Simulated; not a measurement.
# The self-interstitial Li_i (8-fold void) in LiF (Fm-3m) at charge 0, part 2 of 3

Aim: the structure, spin and electronic states of Li_i (8-fold void) in LiF (Fm-3m) with charge 0. The model is a cell of 54 host atoms with 1 Li put in.

Plane-wave PAW DFT, PBEsol and HSE06; relaxation and single points of a defect supercell.

So far: The starting structure; Geometry, PBEsol.

### 3. Relaxation, HSE06

Level of this step: plane-wave PAW DFT, HSE06; relaxation of all atoms of a supercell; PAW set soft_1.

A change of functional changes the forces, most of all where a carrier localises, so the structure is relaxed again under HSE06.

The sampling is now the zone centre alone.

File q0_M1.hrelax/input.yaml:

```yaml
crystal:
  checkpoint: "../q0_M1.relax.run"
  host: checkpoint
basis:
  ecutwfc: 420
  xc_grid: 2
hamiltonian:
  xc: hse06
  pseudopotentials: { kind: paw, paw: { folder: soft_1 } }
kpoints:
  mp_grid: { grid: [1, 1, 1] }
magnetization:
  spin_polarized: true
  initial_magnetization: 1
  spin_locking: { lock_magnetization: hard }
scf:
  occupations: { method: fixed }
  max_iter: 60
output:
  forces: true
  charged_corrections:
    epsilon: 2.09
    static_epsilon: 9.46
    defect_position: [0.083333, 0.75, 0.75]
relax:
  f_tol: 0.03
  max_steps: 40
  escape_saddle: false
checkpoint:
  read: "../q0_M1.relax.run"
  write: "../q0_M1.hrelax.run"
  compress: false
  write_wavefunctions: true
  write_every: 100000
```

Run with:

```
$ dft run input.yaml --threads 4 --pin off --max-ram 14131MiB --backend cpu --events-out ev --progress --plain --runs-dir out
```

Numbers of over 12 decimals in the logs are rounded to 6 here.

The program printed:

```text
[...]
Warning: checkpoint.read: hamiltonian.xc differs: saved pbesol, current hse06; the SCF iterates under this deck's functional from the saved state
crystal.checkpoint: the structure is that of <dir>, a `relax` run, at its step 6: its result, under pbesol at a charge of 0 e; 55 atoms read, 0 with a starting moment; this deck's functional is hse06; crystal.structure_sha256 for this input is
exact exchange: scf.exx.singularity resolves to wigner_seitz, which cuts the screened interaction at the faces of the exchange supercell's Wigner-Seitz cell, so that each pair interacts once, at the shortest of its separations (the periodic images that this [...]
[...]
davidson cushion auto → on  (no smearing: the cushion is to keep the highest requested band from converging to the state above it; pin scf.eigensolver.cushion to override)
Crystal: 55 atoms, lattice volume = 434.138 Å³
Basis set: ecut = 420 eV, 8441 PW (Γ), exchange–correlation on 120×120×120 points (8 copies of the dense FFT grid, shifted against one another)
Bands: 192, of which v1, the nominal top of the filled ones, is band 137 counted from 1 (136 counted from 0)
Symmetry: 1 space group operations
[...]
k-points: 1
[...]
Starting moments: Σ|m| = 1 μB on 55 of 55 sites; this step starts from the density that it was given
[...]
iter 1 solved again at ethr=2.21e-4 eV; its pass at ethr=1.00e-1 eV (dr2=6.04e-1 eV) is discarded
[...]
SCF iter   7: F=-27635.608284 eV  HF=-27635.608284 eV  |F-HF|=1.53e-8  |Δ(HF+E_count)|=   1.50e-6  Δρ=3.01e-6 (↑2.51e-6 ↓3.01e-6)  dr2=4.33e-8  dr2_m=1.69e-8  M=1.000 μB ∫|m|=1.026 μB  ethr=2.38e-10  ⟨swp⟩=5.0  Hψ=1232  notcnv=0
SCF 1 converged in 7 iterations: F = -27635.608284 eV  dr2 = 4.33e-8
[...]
Exchange kernel: α = 0.2500, screened, ω = 0.2079 Å⁻¹, Wigner–Seitz truncation, v(0) = 756.1773 eV·Å³, q-mesh 1×1×1, nearest image of the exchange supercell L = 8.50 Å, pair-density grid 36×36×36, without the augmentation charges, whose exchange is taken in [...]
Frozen-core exchange: fock
[...]
SCF iter   7: F=-27634.138183 eV  HF=-27634.138183 eV  |F-HF|=3.36e-8  |Δ(HF+E_count)|=   8.71e-6  Δρ=5.21e-6 (↑5.21e-6 ↓3.58e-6)  dr2=2.55e-7  dr2_m=1.27e-8  M=1.000 μB ∫|m|=1.032 μB  ethr=1.70e-8  ⟨swp⟩=4.0  Hψ=1109  notcnv=0
SCF 2 stopped early in 7 iterations: F = -27634.138183 eV  dr2 = 2.55e-7
  Residual-converged pass: ⟨swp⟩=3.0  Hψ=836  notcnv=0  max |occ|·‖R‖ = 5.7e-6 eV (tolerance 6.7e-6 eV)  dr2=2.56e-7  dr2_m=1.27e-8  dr2_onsite=1.77e-8  max |Δocc| = 0.0e0
hybrid outer 1: dexx = +6.327e-2 eV, tail = 1.15e-4 eV
SCF iter   1: F=—  HF=-27634.139963 eV  |F-HF|=—  |Δ(HF+E_count)|=         —  Δρ=2.01e-5 (↑2.01e-5 ↓1.98e-5)  dr2=2.79e-6  dr2_m=2.43e-9  M=1.000 μB ∫|m|=1.032 μB  β_m=0.30  ethr=2.10e-7  ⟨swp⟩=3.0  Hψ=1010  notcnv=0
[...]
SCF iter   4: F=-27634.139963 eV  HF=-27634.139963 eV  |F-HF|=1.25e-8  |Δ(HF+E_count)|=   9.34e-8  Δρ=2.10e-6 (↑2.10e-6 ↓2.04e-6)  dr2=3.03e-8  dr2_m=9.74e-11  M=1.000 μB ∫|m|=1.032 μB  ethr=1.06e-10  ⟨swp⟩=3.0  Hψ=1130  notcnv=0
SCF 3 converged in 4 iterations: F = -27634.139963 eV  dr2 = 3.03e-8
[...]
hybrid outer 2: dexx = +1.017e-6 eV, tail = 9.07e-8 eV, Δε = 8.58e-4 eV (about 2.60e-5 eV left of the loop's levels), ΔF = 1.17e-3 eV/Å (tail 1.94e-4)
WARN: the filled states extend beyond the cell (their overlap across the Brillouin zone is 0.165, against 0 in a metal and nearly 1 for localised states). With one k-point a hybrid's gap, moments and forces can then be wrong. [...]
this state was not tested for a lower state beside it, because the functional holds exact exchange (a hybrid, or Hartree-Fock), whose exchange loop this test does not read (fock_operator); [...]
relax step   1: F+E_penalty+E_count = -27634.13996339 eV  Δ(F+E_penalty+E_count) = +0.000e0 eV  max|allowed force component| = 2.916e-2 eV/Å  Δτ_max = 0.0000 Å  (18 SCF iters, accepted)
hybrid SCF converged: 2 outer / 11 inner (+7 warm-up), last move |dexx| = 1.02e-6 eV, tail = 9.07e-8 eV
Magnetization: 1.0000 μB (137.0000 up, 136.0000 down)
Absolute magnetization: 1.0353 μB (∫|ρ↑−ρ↓|, with the PAW one-centre terms)
[...]
Per-site moments (μB) at R_I (Å): [(0.00542122, 0.818505), (0.00262547, 0.818792), (0.00561926, 0.818791), [... 52 left out ...]
Free energy (F): -27634.139963 eV
[...]
Internal energy: -27634.139963 eV  (E = F + TS)
E sigma→0 (E₀):  -27634.139963 eV
Fermi energy:    10.407303 (↑ 10.407303, ↓ -0.537352) eV
[...]
--- Forces (eV/Å), atoms counted from 1 ---
  atom   1  Li    -0.00301733     0.00602928     0.00448874
  atom   2  F     -0.00069049     0.00197003     0.00144882
  [... 2 atoms left out ...]
  atom   5  Li     0.02757635    -0.02107064     0.02916183
  [... 6 atoms left out ...]
  atom  12  F      0.00055479    -0.00243143     0.00007543
  atom  13  Li     0.02665480     0.02873560    -0.02204368
  [... 2 atoms left out ...]
  atom  16  F      0.00260158     0.00019665    -0.00137712
  atom  17  Li    -0.02818753    -0.02579920    -0.02546043
  atom  18  F     -0.00242369    -0.00724505    -0.00380056
  [... 16 atoms left out ...]
  atom  35  Li    -0.02311074     0.02739708     0.02601662
  [... 18 atoms left out ...]
  atom  54  F      0.00118991    -0.00101207     0.00030500
  atom  55  Li     0.00193006     0.00750587     0.00481545
  max |Σ_I F_I| component: 3.42e-5 eV/Å
--- Band table (eV) ---
[...]
guard bands above this table: 18 of the run's 192 bands. The solve was not asked for them (output.publish_guard_bands: true or output.eigenvalues: true publishes all)
--- Relaxed structure (1 steps of the walk, 1 accepted, 0 SCFs on fresh bases) ---
  F+E_penalty+E_count = -27634.13996339 eV   max|allowed force component| = 2.916e-2 eV/Å
  atoms:
    - { symbol: Li, position: [0.000331, 0.001500, 0.000925] }
    - { symbol: F, position: [0.166830, 0.166862, 0.166183] }
    [... 2 atoms left out ...]
    - { symbol: Li, position: [-0.018228, 0.055817, 0.647393] }
    [... 6 atoms left out ...]
    - { symbol: F, position: [0.168407, 0.497351, 0.833912] }
    - { symbol: Li, position: [-0.018071, 0.648090, 0.054919] }
    [... 2 atoms left out ...]
    - { symbol: F, position: [0.168441, 0.834463, 0.496534] }
    - { symbol: Li, position: [-0.018896, 0.647624, 0.646954] }
    - { symbol: F, position: [0.167889, 0.833534, 0.833215] }
    [... 16 atoms left out ...]
    - { symbol: Li, position: [0.389194, 0.648178, 0.647666] }
    [... 18 atoms left out ...]
    - { symbol: F, position: [0.830940, 0.834425, 0.833907] }
    - { symbol: Li, position: [0.083254, 0.749781, 0.748901] }
```

The job ended after 64 s (4 threads of Arm Neoverse V1, shared host; peak memory 1.2 GiB).

Hardly anything moved in the relaxation; the energy changed by under 0.2 meV an atom.

The largest force component ends at 0.0292 eV/Å, within the tolerance of 0.03 eV/Å.

### 4. Single point on the relaxed structure

Exact exchange opens the gap and lessens the self-interaction that spreads bound carriers; this run is a single point that starts from the saved hybrid relaxation. This run also reports how far each state near the gap is spread, and the spin density at the nuclei.

File q0_M1.hyb/input.yaml:

```yaml
crystal:
  checkpoint: "../q0_M1.hrelax.run"
  host: checkpoint
basis:
  ecutwfc: 420
  xc_grid: 2
hamiltonian:
  xc: hse06
  pseudopotentials: { kind: paw, paw: { folder: soft_1 } }
kpoints:
  mp_grid: { grid: [1, 1, 1] }
magnetization:
  spin_polarized: true
  initial_magnetization: 1
  spin_locking: { lock_magnetization: hard }
scf:
  occupations: { method: fixed }
  max_iter: 60
output:
  forces: true
  charged_corrections:
    epsilon: 2.09
    static_epsilon: 9.46
    defect_position: [0.083333, 0.75, 0.75]
  eigenvalues: true
  eigenstates: { localisation: true }
  populations: true
  efg: {}
  write_density: true
  write_potential: true
  volumetric_format: npy
checkpoint:
  read: "../q0_M1.hrelax.run"
  write: "../q0_M1.hyb.run"
  compress: false
  write_wavefunctions: false
  write_every: 100000
```

The program printed:

```text
[...]
Crystal: 55 atoms, lattice volume = 434.138 Å³
Basis set: ecut = 420 eV, 8441 PW (Γ), exchange–correlation on 120×120×120 points (8 copies of the dense FFT grid, shifted against one another)
Bands: 192, of which v1, the nominal top of the filled ones, is band 137 counted from 1 (136 counted from 0)
Symmetry: 1 space group operations
[...]
k-points: 1
[...]
Stability of the state it starts from, as read at its close in the collinear treatment: not read, because the functional holds exact exchange (a hybrid, or Hartree-Fock), whose exchange loop this test does not read (fock_operator); its run was given moments
[...]
Frozen-core exchange: fock
[...]
atom  35  Li V_zz =    +0.235978   η = 0.0039   by run symmetry: allowed
[...]
atom  54  F  V_zz =    +0.617258   η = 0.0224   by run symmetry: allowed
[...]
atom  55  Li V_zz =    +0.005735   η = 0.2450   by run symmetry: allowed
[...]
--- Band table (eV) ---
[...]
--- Löwdin populations: 55 sites ---
  site symbol       q [e]    m [muB]
     0     Li      2.2288     0.0233
     1      F      7.7477     0.0074
  [... 2 atoms left out ...]
     4     Li      2.2450     0.0460
  [... 6 atoms left out ...]
    11      F      7.7439     0.0148
    12     Li      2.2444     0.0453
  [... 2 atoms left out ...]
    15      F      7.7439     0.0148
    16     Li      2.2471     0.0487
    17      F      7.7438     0.0145
  [... 16 atoms left out ...]
    34     Li      2.2441     0.0449
  [... 18 atoms left out ...]
    53      F      7.7439     0.0149
    54     Li      2.2926     0.0951
  spilling = 0.004982 (of n_electrons = 273.000000)
[key lines of the parts left out:]
Magnetization: 1.0000 μB (137.0000 up, 136.0000 down)
Free energy (F): -27634.139963 eV
Fermi energy:    10.407307 (↑ 10.407307, ↓ -0.537312) eV
```

Elapsed: 58 s, on 4 threads; peak memory 1.2 GiB; 3.6 min of CPU time.

Under HSE06 at the zone centre alone the largest force component on this structure is 0.03 eV/Å.

From eigenstates.tsv, first k-point; energies on the run's zero. The participation number counts the atoms that a state is spread over, of 55; bands count from 0.

```csv
spin,band,energy (eV),occupation,participation,largest share on,share
down,130,-0.670,1.00,9.8,F46,0.26
down,131,-0.669,1.00,10.0,F46,0.26
down,132,-0.669,1.00,9.7,F46,0.26
down,133,-0.538,1.00,24.7,F20,0.07
down,134,-0.537,1.00,24.1,F22,0.07
down,135,-0.537,1.00,23.9,F14,0.07
down,136,10.995,0.00,50.4,F54,0.03
down,137,12.387,0.00,37.6,F20,0.04
down,138,12.536,0.00,39.4,F18,0.06
down,139,12.541,0.00,41.0,F54,0.07
down,140,12.542,0.00,39.5,F16,0.05
up,131,-0.677,1.00,9.9,F46,0.26
up,132,-0.677,1.00,9.7,F46,0.26
up,133,-0.545,1.00,24.5,F20,0.07
up,134,-0.544,1.00,23.9,F22,0.07
up,135,-0.544,1.00,23.7,F14,0.07
up,136,10.407,1.00,46.0,F54,0.04
up,137,12.179,0.00,39.1,F20,0.05
up,138,12.298,0.00,37.5,F18,0.06
up,139,12.301,0.00,37.9,F54,0.05
up,140,12.303,0.00,37.1,F52,0.04
up,141,12.648,0.00,32.3,F46,0.09
```

Under HSE06 at the zone centre alone, the highest filled state is spin up, spread over 46 of 55 atoms, and the lowest empty one, 0.59 eV above it, is spin down, spread over 50 of 55 atoms.

Valence electrons by atom (Löwdin), nearest atoms first, with the excess over far atoms of the same element, which can also hold differences between inequivalent host sites (the log counts sites from 0):

| atom | distance from the centre (Å) | electrons | excess |
| --- | --- | --- | --- |
| Li55 | 0.01 | 2.293 | 0.070 |
| F18 | 1.74 | 7.744 | -0.004 |
| F54 | 1.75 | 7.744 | -0.003 |
| F12 | 1.75 | 7.744 | -0.003 |
| F16 | 1.76 | 7.744 | -0.003 |
| Li13 | 2.12 | 2.244 | 0.022 |
| Li5 | 2.12 | 2.245 | 0.023 |
| Li35 | 2.12 | 2.244 | 0.022 |

The largest moments in the atoms' spheres: Li17 0.01, Li5 0.01, Li13 0.01, Li35 0.01, Li55 0.01, Li41 0.01 μB.

Isotropic hyperfine couplings from the contact spin densities (Fermi contact term with core polarisation, no dipolar part), the largest:

```csv
atom,isotope,distance from the centre (Å),contact spin density (e/Å³),A (MHz)
F54,19F,1.75,1.95,1213.1
F16,19F,1.76,1.93,1203.7
F12,19F,1.75,1.92,1197.2
F18,19F,1.74,1.84,1148.0
F40,19F,3.36,0.869,542.0
F52,19F,3.36,0.862,537.7
F44,19F,3.36,0.862,537.6
F28,19F,3.36,0.860,536.4
F48,19F,3.36,0.860,536.0
F10,19F,3.36,0.856,533.9
```

Spin density in the ac plane at fractional y = 0.750, through the centre, with atoms of Li within 0.45 Å of it.

Values in units of 1e-2 e/Å³, 13 rows by 16 columns, each cell a mean:
```
 0.9  0.5  0.2  0.2  0.3  0.2  0.1  0.0  0.0  0.1  0.2  0.3  0.2  0.2  0.5  0.9
 0.7  0.4  0.0  0.0  0.1  0.4  0.3  0.0  0.0  0.0  0.3  0.4  0.2 -0.1  0.0  0.4
 0.2  0.5  0.1  0.1  0.1  0.5  0.5  0.3  0.1  0.0  0.2  0.5  0.5  0.2  0.1  0.1
 0.5  0.7  0.3  0.6  0.7  0.6  0.6  0.4  0.3  0.1  0.2  0.4  0.5  0.6  0.7  0.8
 1.0  0.5  0.1  0.6  0.9  0.6  0.3  0.2  0.2  0.1  0.1  0.2  0.2  0.2  0.4  0.8
 0.7  0.5  0.0  0.0  0.5  0.6  0.3  0.0  0.0  0.1  0.2  0.2  0.1  0.0  0.0  0.3
 0.5  0.6  0.2  0.0  0.1  0.5  0.5  0.2  0.0  0.0  0.2  0.3  0.2  0.0  0.0  0.1
 0.4  0.6  0.5  0.3  0.2  0.5  0.6  0.4  0.2  0.1  0.2  0.4  0.4  0.3  0.1  0.1
 0.2  0.3  0.3  0.3  0.2  0.3  0.4  0.3  0.3  0.1  0.1  0.2  0.3  0.3  0.2  0.1
 0.1  0.1  0.0  0.1  0.1  0.1  0.1  0.0  0.0  0.1  0.1  0.1  0.1  0.0  0.1  0.1
 0.3  0.2  0.0  0.0  0.0  0.1  0.1  0.0  0.0  0.0  0.2  0.3  0.2  0.0  0.0  0.1
 0.4  0.5  0.3  0.1  0.0  0.1  0.2  0.2  0.1  0.0  0.2  0.5  0.5  0.2  0.1  0.1
 0.6  0.6  0.5  0.4  0.2  0.1  0.2  0.2  0.2  0.1  0.2  0.5  0.6  0.6  0.5  0.4
```
Columns run along a (8.5 Å), rows up along c (8.5 Å). Atoms in or near the plane, at fractional coordinates: Li at (0.08, 0.75).

Electrostatic potential energy in the ac plane at fractional y = 0.750, through the centre, with atoms of Li within 0.45 Å of it. With pseudopotentials it is smooth inside the atoms' cores, unlike the true potential.

Ten even steps from '_' (-15 eV) to '@' (8 eV), each cell a mean:
```
##%%@@@@@@%%**::--##@@@@@@%%++::==##@@@@@@@@%%##
%%%%@@%%##%%%%**++##%%%%##%%%%++++##@@%%##@@%%%%
##%%%%**..==%%%%%%%%@@**..==%%%%%%%%@@**..==%%%%
++++**##::..##@@@@@@@@##::__##@@@@@@@@%%::..##%%
::__..++##++%%@@@@@@@@@@%%++%%@@@@@@@@@@%%**%%##
::____..**%%@@@@@@@@@@@@@@@@%%@@@@@@@@@@@@@@@@%%
**..____==%%%%%%@@@@@@@@@@%%####%%@@@@@@@@%%%%%%
##++::::++##%%####%%@@@@@@%%++==**%%@@@@@@%%####
##%%######%%%%##++##%%@@@@%%++::==##@@@@@@##****
##%%@@%%##@@%%%%****%%%%##%%%%++++##%%%%##%%##**
%%%%@@**..==@@@@%%##%%**..--%%%%%%%%%%++..==%%##
@@@@@@%%::..##@@@@@@@@##::__**@@@@@@@@##....##@@
@@@@@@@@%%++%%@@@@@@@@@@##++##@@@@@@@@@@##++##@@
@@@@@@@@@@@@@@@@@@@@@@@@@@%%%%@@@@@@@@@@@@%%%%@@
%%@@@@@@@@%%##%%@@@@@@@@@@%%####@@@@@@@@@@%%####
**%%@@@@@@%%++==**@@@@@@@@%%++==**@@@@@@@@%%++==
==##@@@@@@%%++::==##@@@@@@%%++::==##@@@@@@%%++::
==##%%%%##%%%%++==##@@%%##%%%%++++##%%##**%%%%++
##%%%%**..==%%%%##%%%%++..==@@%%##%%%%++__--%%%%
@@@@@@%%::..##@@@@@@@@%%::__##@@@@@@@@%%::..##@@
@@@@@@@@%%++%%@@@@@@@@@@%%**%%@@@@@@@@@@##**%%@@
@@@@@@@@@@%%%%@@@@@@@@@@@@%%%%@@@@@@@@@@@@%%%%%%
%%@@@@@@@@%%####%%@@@@@@@@%%####@@@@@@@@@@##**##
##@@@@@@@@%%++==**%%@@@@@@%%====##@@@@@@@@%%**++
```
Columns run along a (8.5 Å; values clipped at the 3rd and 97th percentile), rows up along c (8.5 Å). Atoms in or near the plane, at fractional coordinates: Li at (0.08, 0.75).

(Part 2 of 3 ends here.)

[Logs are printed without paths, hosts, clocks, repeated set-up lines and the standing remarks that a program may print on its own settings, such as how far it seeks lower states.]

[Hosts, paths, dates, database ids (printed as entryN), source tags and the programs' standing remarks are cut or masked in the printed files.]

[A defect's name tells the site on which it was built; relaxed atoms can leave that site.]

[For some hosts the program warned that the k-mesh of the response run may be too coarse for force constants and the static dielectric constant; such warnings are not shown here.]
